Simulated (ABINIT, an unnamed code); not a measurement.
# Converging GW for KIO3 (R3c) in ABINIT

What does each rung of G0W0 on KIO3 (R3c) cost, and what does it buy?

Program: ABINIT 10.8.3. Level of theory: PBEsol and many-body steps on it, plane waves. Results are calculated unless marked as measured.

### Step 1. The starting structure

The structure is trigonal, space group R3c (No. 161). The conventional cell has a = 6.281 Å, b = 6.281 Å, c = 15.409 Å, α = 90.00°, β = 90.00°, γ = 120.00°. Nearest to K lie 12 O at 2.83 to 3.53 Å. Nearest to I lie 3 O at 1.82 Å. Nearest to O lie 2 I at 1.82 to 2.71 Å and 4 K at 2.83 to 3.53 Å. Farther neighbours and most contacts between anions are not listed.

The cell and positions are those that the Materials Project relaxed with its own functionals (PBE, PBE+U or r2SCAN), kept fixed. Spin-orbit coupling is left out unless a step names it.

### Step 2. Empty states on the mesh, 2×2×2 mesh, 544 bands

This step: ABINIT 10.8.3; DFT, PBEsol, plane waves, norm-conserving pseudopotentials.

The sums over transitions need many empty states on a uniform mesh; this step solves for them.

Contents of run.abi:

```
acell 3*1.0 Angstrom
rprim 
  3.140576631896 1.813212763813 5.136469555108
  -3.140576631896 1.813212763813 5.136469555108
  0.000000000000 -3.626425527694 5.136469555084
ntypat 3
znucl 19 53 8
natom 10
typat 1 1 2 2 3 3 3 3 3 3
xred 
  0.245790140000 0.245790140000 0.245790140000
  0.745790140000 0.745790140000 0.745790140000
  0.995903270000 0.995903270000 0.995903270000
  0.495903270000 0.495903270000 0.495903270000
  0.227187760000 0.740064830000 0.853433150000
  0.853433150000 0.227187760000 0.740064830000
  0.740064830000 0.853433150000 0.227187760000
  0.727187760000 0.353433150000 0.240064830000
  0.240064830000 0.727187760000 0.353433150000
  0.353433150000 0.240064830000 0.727187760000
pp_dirpath "pseudos"
pseudos "K.upf, I.upf, O.upf"
ecut 36
ngkpt 2 2 2
nshiftk 1
shiftk 0 0 0
kptopt 1
chksymbreak 0
iscf -2
irdden 1
istwfk *1
nband 544
nbdbuf 48
tolwfr 1e-09
nstep 60
prtvol 0
indata_prefix "in"
outdata_prefix "out"
tmpdata_prefix "tmp"
```

Command:

```console
$ OMP_NUM_THREADS=1 mpirun -n 4 abinit run.abi > log
```

Numbers of over 12 decimals in the logs are rounded to 6 here.

The program printed:

```text
.Version 10.8.3 of ABINIT. v10.8.2 released Aug 2026.

 Symmetries : space group R3 c (#161); Bravais hR (rhombohedral)
[... echo of the input left out ...]
== DATASET  1 ==================================================================
-   mpi_nproc: 4, omp_nthreads: 1 (-1 if OMP is not activated)

--- !DatasetInfo
iteration_state: {dtset: 1, }
dimensions: {natom: 10, nkpt: 4, mband: 544, nsppol: 1, nspinor: 1, nspden: 1, mpw: 12262, }
cutoff_energies: {ecut:  36.0, pawecutdg:  -1.0, }
[...]
4.01026    4.01661    4.02661    4.03223    4.03492    4.03493    4.06436    4.06445
   4.07043    4.07052    4.07592    4.09502    4.10185    4.10320    4.10903    4.13123
 prteigrs : prtvol=0 or 1, do not print more k-points.

== END DATASET(S) ==============================================================
================================================================================

 -outvars: echo values of variables after computation  --------
            nband         544
             nkpt           4
          spgroup         161
 [... the other variables as echoed above ...]

 Calculation completed.
```

Elapsed: 15 min, on 4 MPI ranks of Intel Xeon Platinum 8559C (Emerald Rapids), shared host; peak memory 0.96 GiB; 62 min of CPU time.

Numbers from this step:

| Item | Value |
| --- | --- |
| gap | 2.808 eV |
| k of the valence top | 0, 0, 0 |
| k of the conduction bottom | 0, 0, 0 |
| least direct gap | 2.808 eV |
| k points computed | 4 |
| lowest point of the top converged band, above the valence top | 103.4637 eV |

On this mesh the gap is 2.808 eV.

The density comes from a self-consistent run that is not shown.

### Step 3. Screening, 2×2×2 mesh, 91 bands, screening to 76.2 eV

The RPA dielectric matrix is built and inverted for each q.

This step: RPA screening on PBEsol, plane waves, norm-conserving pseudopotentials.

run.abi, as its differences from that of step 2:

```diff
@@ -28,10 +28,11 @@
 chksymbreak 0
-iscf -2
-irdden 1
 istwfk *1
-nband 544
-nbdbuf 48
-tolwfr 1e-09
-nstep 60
-prtvol 0
+occopt 1
+irdwfk 1
+optdriver 3
+nband 91
+ecuteps 2.8
+inclvkb 2
+awtr 1
+symchi 1
 indata_prefix "in"
```

The program printed:

```text
.Version 10.8.3 of ABINIT. v10.8.2 released Aug 2026.

 Symmetries : space group R3 c (#161); Bravais hR (rhombohedral)
[... echo of the input left out ...]
== DATASET  1 ==================================================================
-   mpi_nproc: 4, omp_nthreads: 1 (-1 if OMP is not activated)

--- !DatasetInfo
iteration_state: {dtset: 1, }
dimensions: {natom: 10, nkpt: 4, mband: 91, nsppol: 1, nspinor: 1, nspden: 1, mpw: 12262, }
cutoff_energies: {ecut:  36.0, pawecutdg:  -1.0, }
electrons: {nelect:   6.80000000E+01, charge:   0.00000000E+00, occopt:   1.00000000E+00, tsmear:   1.00000000E-02, }

 SCREENING: Calculation of the susceptibility and dielectric matrices

 Based on a program developped by R.W. Godby, V. Olevano, G. Onida, and L. Reining.
 Incorporated in ABINIT by V. Olevano, G.-M. Rignanese, and M. Torrent.
.Using double precision arithmetic ; gwpc =  8

[... cell and pseudopotentials left out ...]
--------------------------------------------------------------------------------

 ==== K-mesh for the wavefunctions ====
 Number of points in the irreducible wedge :     4
[... list of points left out ...]
 Together with  6 symmetry operations and time-reversal symmetry
 yields     8 points in the full Brillouin Zone.

 ==== Q-mesh for the screening function ====
 Number of points in the irreducible wedge :     4
[... list of points left out ...]
 Together with  6 symmetry operations and time-reversal symmetry
 yields     8 points in the full Brillouin Zone.

 setmesh: FFT mesh size selected  =    48x   48x   48
          total number of points  =       110592

 vcoul_init : cutoff-mode = AUXILIARY_FUNCTION
 q-points for optical limit:   1
     1)      0.000010    0.000020    0.000030

- screening: taking advantage of time-reversal symmetry
- Maximum band index for partially occupied states nbvw = 34
- Remaining bands to be divided among processors   nbcw = 57
- Number of bands treated by each node ~14

 Number of electrons calculated from density =   68.0000; Expected =   68.0000
 average of density, n =  0.057417
 r_s =    1.6080
 omega_plasma =   23.1140 [eV]

 calculating chi0 at frequencies [eV] :
  1    0.000000E+00    0.000000E+00
  2    0.000000E+00    2.311398E+01

--------------------------------------------------------------------------------
  q-point number  1        q = ( 0.000000, 0.000000, 0.000000) [r.l.u.]
--------------------------------------------------------------------------------
[... chi0 elements left out ...]
 For q-point:  0.000010 0.000020 0.000030
  dielectric constant =   3.4201
  dielectric constant without local fields =   4.0221

  Average fulfillment of the sum rule on Im[epsilon] for q-point    1 :     35.85  [%]
[... wings left out ...]
  q-point number  2        q = ( 0.500000, 0.000000, 0.000000) [r.l.u.]
--------------------------------------------------------------------------------
[... chi0 elements left out ...]
  Average fulfillment of the sum rule on Im[epsilon] for q-point    2 :     43.96  [%]

 [... 2 further q-points ...]
```

Wall time 73 s (4 MPI ranks); peak memory 2.4 GiB; 4.8 min of CPU time.

This step gave:

* ε∞ with local fields, on this mesh, along the program's q direction: 3.420
* the same without local fields: 4.022
* plasma frequency: 23.11 eV
* plane waves in the screening matrix: 271

Local fields lower ε∞ by 15 %. On a Γ-centred mesh this coarse the value itself is usually too large, while a short band sum pulls it down.

### Step 4. 91 bands, 76.2 eV

The self-energy is evaluated for the states that the input lists, and the levels follow from it, in one-shot runs by the linearised quasiparticle equation.

This step: G0W0 on PBEsol, plane waves, norm-conserving pseudopotentials.

run.abi, as its differences from that of step 3:

```diff
@@ -31,8 +31,15 @@
 irdwfk 1
-optdriver 3
+optdriver 4
 nband 91
+gwcalctyp 0
+ecutsigx 36
+symsigma 1
+nkptgw 1
+kptgw 
+  0.0000000000 0.0000000000 0.0000000000
+bdgw 
+  33 36
 ecuteps 2.8
-inclvkb 2
-awtr 1
-symchi 1
+irdscr 1
+ppmodel 1
 indata_prefix "in"
```

The program printed:

```text
.Version 10.8.3 of ABINIT. v10.8.2 released Aug 2026.

 Symmetries : space group R3 c (#161); Bravais hR (rhombohedral)
[... echo of the input left out ...]
== DATASET  1 ==================================================================
-   mpi_nproc: 4, omp_nthreads: 1 (-1 if OMP is not activated)

--- !DatasetInfo
iteration_state: {dtset: 1, }
dimensions: {natom: 10, nkpt: 4, mband: 91, nsppol: 1, nspinor: 1, nspden: 1, mpw: 12262, }
cutoff_energies: {ecut:  36.0, pawecutdg:  -1.0, }
electrons: {nelect:   6.80000000E+01, charge:   0.00000000E+00, occopt:   1.00000000E+00, tsmear:   1.00000000E-02, }

 SIGMA: Calculation of the GW corrections

 Based on a program developped by R.W. Godby, V. Olevano, G. Onida, and L. Reining.
 Incorporated in ABINIT by V. Olevano, G.-M. Rignanese, and M. Torrent.
.Using double precision arithmetic ; gwpc =  8

[... cell and pseudopotentials left out ...]
--------------------------------------------------------------------------------

 ==== K-mesh for the wavefunctions ====
 Number of points in the irreducible wedge :     4
[... list of points left out ...]
 Together with  6 symmetry operations and time-reversal symmetry
 yields     8 points in the full Brillouin Zone.

 ==== Q-mesh for screening function ====
 Number of points in the irreducible wedge :     4
[... list of points left out ...]
 Together with  6 symmetry operations and time-reversal symmetry
 yields     8 points in the full Brillouin Zone.

 vcoul_init : cutoff-mode = AUXILIARY_FUNCTION
 q-points for optical limit:   1
     1)      0.000010    0.000020    0.000030
 setmesh: FFT mesh size selected  =    72x   72x   72
          total number of points  =       373248

 Number of electrons calculated from density =   68.0000; Expected =   68.0000
 average of density, n =  0.057417
 r_s =    1.6080
 omega_plasma =   23.1140 [eV]

 === KS Band Gaps ===
  >>>> For spin  1
   Minimum direct gap =   2.8085 [eV], located at k-point      :   0.0000  0.0000  0.0000
   Fundamental gap    =   2.8085 [eV], Top of valence bands at :   0.0000  0.0000  0.0000
                                       Bottom of conduction at :   0.0000  0.0000  0.0000
 SIGMA fundamental parameters:
 PLASMON POLE MODEL  1
 number of plane-waves for SigmaX                12087
 number of plane-waves for SigmaC and W            271
 number of plane-waves for wavefunctions         12087
 number of bands                                    91
 number of independent spin polarizations            1
 number of spinorial components                      1
 number of k-points in IBZ                           4
 number of q-points in IBZ                           4
 number of symmetry operations                       6
 number of k-points in BZ                            8
 number of q-points in BZ                            8
 number of frequencies for dSigma/dE                 9
 frequency step for dSigma/dE [eV]                0.25
 number of omega for Sigma on real axis              0
 max omega for Sigma on real axis  [eV]           0.00
 zcut for avoiding poles [eV]                     0.10

 EPSILON^-1 parameters (SCR file):
 dimension of the eps^-1 matrix on file            271
 dimension of the eps^-1 matrix used               271
 number of plane-waves for wavefunctions         12087
 number of bands                                    91
 number of q-points in IBZ                           4
 number of frequencies                               2
 number of real frequencies                          1
 number of imag frequencies                          1

 matrix elements of self-energy operator (all in [eV])

 Perturbative Calculation

--- !SelfEnergy_ee
iteration_state: {dtset: 1, }
kpoint     : [   0.000,    0.000,    0.000, ]
spin       : 1
KS_gap     :    2.808
QP_gap     :    4.633
Delta_QP_KS:    1.825
data: !SigmaeeData |
     Band     E0 <VxcDFT>   SigX SigC(E0)      Z dSigC/dE  Sig(E)    E-E0       E
       33   1.623 -19.327 -24.481   4.965   0.768  -0.303 -19.472  -0.145   1.478
       34   2.196 -17.146 -20.346   3.209   0.797  -0.255 -17.139   0.007   2.202
       35   5.004 -13.758  -9.874  -1.667   0.826  -0.210 -11.926   1.831   6.835
       36   5.004 -13.758  -9.874  -1.667   0.826  -0.210 -11.926   1.831   6.835

== END DATASET(S) ==============================================================
================================================================================

 -outvars: echo values of variables after computation  --------
           etotal      0.0000000000E+00
            nband          91
             nkpt           4
          spgroup         161
 [... the other variables as echoed above ...]

 Calculation completed.
```

Elapsed: 8.8 s, on 4 MPI ranks; peak memory 1.4 GiB.

This step gave:

```
G0W0 gap on the points computed              : 4.633 eV
starting gap on the mesh                     : 2.808 eV
k of the valence top                         : 0, 0, 0
k of the conduction bottom                   : 0, 0, 0
Z at the valence top                         : 0.797
Z at the conduction bottom                   : 0.826
least direct G0W0 gap on the computed points : 4.633 eV
```

The gap on the mesh goes from 2.81 eV to 4.63 eV, a correction of +1.82 eV.

### Step 5. Screening, 2×2×2 mesh, 222 bands, screening to 141.5 eV

This step: RPA screening on PBEsol, plane waves, norm-conserving pseudopotentials.

run.abi, as its differences from that of step 4:

```diff
@@ -31,15 +31,8 @@
 irdwfk 1
-optdriver 4
-nband 91
-gwcalctyp 0
-ecutsigx 36
-symsigma 1
-nkptgw 1
-kptgw 
-  0.0000000000 0.0000000000 0.0000000000
-bdgw 
-  33 36
-ecuteps 2.8
-irdscr 1
-ppmodel 1
+optdriver 3
+nband 222
+ecuteps 5.2
+inclvkb 2
+awtr 1
+symchi 1
 indata_prefix "in"
```

The program printed:

```text
.Version 10.8.3 of ABINIT. v10.8.2 released Aug 2026.

 Symmetries : space group R3 c (#161); Bravais hR (rhombohedral)
[... echo of the input left out ...]
== DATASET  1 ==================================================================
-   mpi_nproc: 4, omp_nthreads: 1 (-1 if OMP is not activated)

--- !DatasetInfo
iteration_state: {dtset: 1, }
dimensions: {natom: 10, nkpt: 4, mband: 222, nsppol: 1, nspinor: 1, nspden: 1, mpw: 12262, }
cutoff_energies: {ecut:  36.0, pawecutdg:  -1.0, }
electrons: {nelect:   6.80000000E+01, charge:   0.00000000E+00, occopt:   1.00000000E+00, tsmear:   1.00000000E-02, }

 SCREENING: Calculation of the susceptibility and dielectric matrices

 Based on a program developped by R.W. Godby, V. Olevano, G. Onida, and L. Reining.
 Incorporated in ABINIT by V. Olevano, G.-M. Rignanese, and M. Torrent.
.Using double precision arithmetic ; gwpc =  8

[... cell and pseudopotentials left out ...]
--------------------------------------------------------------------------------

 ==== K-mesh for the wavefunctions ====
 Number of points in the irreducible wedge :     4
[... list of points left out ...]
 Together with  6 symmetry operations and time-reversal symmetry
 yields     8 points in the full Brillouin Zone.

 ==== Q-mesh for the screening function ====
 Number of points in the irreducible wedge :     4
[... list of points left out ...]
 Together with  6 symmetry operations and time-reversal symmetry
 yields     8 points in the full Brillouin Zone.

 setmesh: FFT mesh size selected  =    48x   48x   48
          total number of points  =       110592

 vcoul_init : cutoff-mode = AUXILIARY_FUNCTION
 q-points for optical limit:   1
     1)      0.000010    0.000020    0.000030

- screening: taking advantage of time-reversal symmetry
- Maximum band index for partially occupied states nbvw = 34
- Remaining bands to be divided among processors   nbcw = 188
- Number of bands treated by each node ~47

 Number of electrons calculated from density =   68.0000; Expected =   68.0000
 average of density, n =  0.057417
 r_s =    1.6080
 omega_plasma =   23.1140 [eV]

 calculating chi0 at frequencies [eV] :
  1    0.000000E+00    0.000000E+00
  2    0.000000E+00    2.311398E+01

--------------------------------------------------------------------------------
  q-point number  1        q = ( 0.000000, 0.000000, 0.000000) [r.l.u.]
--------------------------------------------------------------------------------
[... chi0 elements left out ...]
 For q-point:  0.000010 0.000020 0.000030
  dielectric constant =   3.4415
  dielectric constant without local fields =   4.0901

  Average fulfillment of the sum rule on Im[epsilon] for q-point    1 :     62.40  [%]
[... wings left out ...]
  q-point number  2        q = ( 0.500000, 0.000000, 0.000000) [r.l.u.]
--------------------------------------------------------------------------------
[... chi0 elements left out ...]
  Average fulfillment of the sum rule on Im[epsilon] for q-point    2 :     67.25  [%]

 [... 2 further q-points ...]
```

Elapsed: 4 min, on 4 MPI ranks; peak memory 3.3 GiB; 16 min of CPU time.

Numbers from this step:

- ε∞ with local fields, on this mesh, along the program's q direction: 3.442
- the same without local fields: 4.090
- plasma frequency: 23.11 eV
- plane waves in the screening matrix: 645

[end of part 1 of 2]

[Paths, hosts, dates, memory and timing lines, banners, echoed tables and standing remarks are left out of the program output.]

[Logs are printed without paths, hosts, clocks, repeated set-up lines and the standing remarks that a program may print on its own settings, such as how far it seeks lower states.]

[Runs of the session that timed out or met a known fault of the program may be left out.]

[Hosts, paths, dates, database ids (printed as entryN), source tags and the programs' standing remarks are cut or masked in the printed files.]

[G0W0 gaps are taken among the corrected bands and points alone; a level outside them can change the order at an edge.]

[Where the unnamed code stands beside ABINIT at settings called matched, ABINIT's density can come from a denser mesh and the files from another edition; pairs whose starting gaps differed by over 0.03 eV were left out, so agreement reads better than it is.]
